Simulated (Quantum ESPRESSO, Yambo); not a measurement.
Two runs on SiC (F-43m).

Symmetry: F-43m, No. 216, cubic system. The conventional cell has a = 4.358 Å, b = 4.358 Å, c = 4.358 Å, α = 90.00°, β = 90.00°, γ = 90.00°. Si has 4 C at 1.89 Å nearest. Nearest to C lie 4 Si at 1.89 Å. Farther neighbours are not listed.

```
Si C
1.0
     0.00000    2.17900    2.17900
     2.17900    0.00000    2.17900
     2.17900    2.17900    0.00000
Si C
1 1
Direct
  0.00000 0.00000 0.00000
  0.25000 0.25000 0.25000
```

The cell and positions come from the Crystallography Open Database and are kept as given unless a step says otherwise.

The first (Yambo, G0W0 on PBE, norm-conserving files, 6×6×6 mesh, 58 bands, screening to 142.9 eV, Godby-Needs plasmon pole) moved the gap on the mesh from 1.36 eV to 2.01 eV.

**Question.** What gap does the second give (Yambo, one-shot Hartree-Fock on PBE, norm-conserving files, 6×6×6 mesh, 58 bands, static)?

8.01 eV, that is +6.00 eV from the first. Without screening, exchange opens the gap far too much.

Wall times in the study that this comes from, which may hold more runs than are used here (SiC, 2 atoms, cutoff 74 Ry), all on 8 MPI ranks of Intel Xeon 6975P-C (Granite Rapids), shared host:

| program | run | level | k-mesh | bands | screening cutoff | frequencies | wall time |
| --- | --- | --- | --- | --- | --- | --- | --- |
| Quantum ESPRESSO's pw.x | SCF | PBE | 8×8×8 | – | – | – | 2.1 s |
| Quantum ESPRESSO's pw.x | states at fixed density | PBE | 6×6×6 | 136 | – | – | 3 s |

Each time is that of one step. Some steps read the files of earlier runs, which need not all be listed here.

[Paths, hosts, dates, memory and timing lines, banners, echoed tables and standing remarks are left out of the program output.]

[Logs are printed without paths, hosts, clocks, repeated set-up lines and the standing remarks that a program may print on its own settings, such as how far it seeks lower states.]

[Runs of the session that timed out or met a known fault of the program may be left out.]

[Hosts, paths, dates, database ids (printed as entryN), source tags and the programs' standing remarks are cut or masked in the printed files.]

[This study's Quantum ESPRESSO runs used version 7.5.]
